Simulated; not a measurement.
The crystal is Be5Pt (F-43m).

```xyz
6
Lattice="0.0000 2.9813 2.9813 2.9813 0.0000 2.9813 2.9813 2.9813 0.0000" Properties=species:S:1:pos:R:3 pbc="T T T"
Be    1.4907    1.4907    1.4907
Be    2.2404    2.2404    3.7222
Be    2.2404    3.7222    2.2404
Be    3.7222    2.2404    2.2404
Be    3.7222    3.7222    3.7222
Pt    0.0000    0.0000    0.0000
```

The cell and positions are those that the Materials Project relaxed with its own functionals (PBE, PBE+U or r2SCAN), kept fixed. Spin-orbit coupling is left out unless a run names it.

Gaps computed with an electronic-structure code without a self-energy: LDA 0.17 eV, LDA+SOC 0.09 eV, HSE06 0.37 eV and HSE06+SOC 0.36 eV.

Q: What gap should G0W0 on LDA give (6×6×6 mesh, 891 empty bands, screening to 380 eV, hard PAW files)?

About 0.40 eV: on its mesh the run moves the gap from 0.28 eV by +0.23 eV, and the mesh misses the edges by 0.11 eV. Among the scalar-relativistic levels given, HSE06 is nearest (−0.03 eV). Spin-orbit coupling is not in that value; its −0.08 eV at the LDA level would bring it to about 0.32 eV. Bands and cutoff are finite, so the gap is not at the basis limit. The miss can reach some tenths of an eV and take either sign; the mesh is an error of its own. The 6×6×6 mesh is coarse for this cell (its supercell is 25 Å along the shortest edge). The RPA ε∞ on it, from the LDA start, is 23.24; such meshes misread the long-range screening, most where the gap is narrow. The runs have no spin polarisation. For a closed low-spin shell that is the natural state; where a d or f shell is open it is a constraint, and the gap is then not the crystal's own. With d states at the gap, one-shot GW leans hard on its start. The many-body steps are scalar-relativistic: spin-orbit coupling is not in them.

Measured cost of this study's runs, whether or not they are used above (Be5Pt, 6 atoms), all on 1 × NVIDIA H100 80GB HBM3 (shared by up to 3 runs) with 4 threads of AMD EPYC 7R13 (Zen 3), shared host:

| run | level | k-mesh | cutoff | empty bands | screening cutoff | frequencies | wall time |
| --- | --- | --- | --- | --- | --- | --- | --- |
| SCF and bands | LDA | 6×6×6 | 420 eV | – | – | – | 3.3 s |
| G0W0 | LDA | 6×6×6 | 960 eV | 891 | 380 eV | contour deformation | 2.1 min |
| SCF and bands | HSE06 | 4×4×4 | 420 eV | – | – | – | 9.7 s |
| SCF and bands | LDA, spin-orbit | 6×6×6 | 420 eV | – | – | – | 5.7 s |
| SCF and bands | HSE06, spin-orbit | 4×4×4 | 420 eV | – | – | – | 21 s |

[Paths, hosts, dates, memory and timing lines, banners, echoed tables and standing remarks are left out of the program output.]

[Logs are printed without paths, hosts, clocks, repeated set-up lines and the standing remarks that a program may print on its own settings, such as how far it seeks lower states.]

[Runs of the session that timed out or met a known fault of the program may be left out.]

[Cells called generated may have been cut or substituted from an entry of the Crystallography Open Database or the Materials Project.]

[Hosts, paths, dates, database ids (printed as entryN), source tags and the programs' standing remarks are cut or masked in the printed files.]
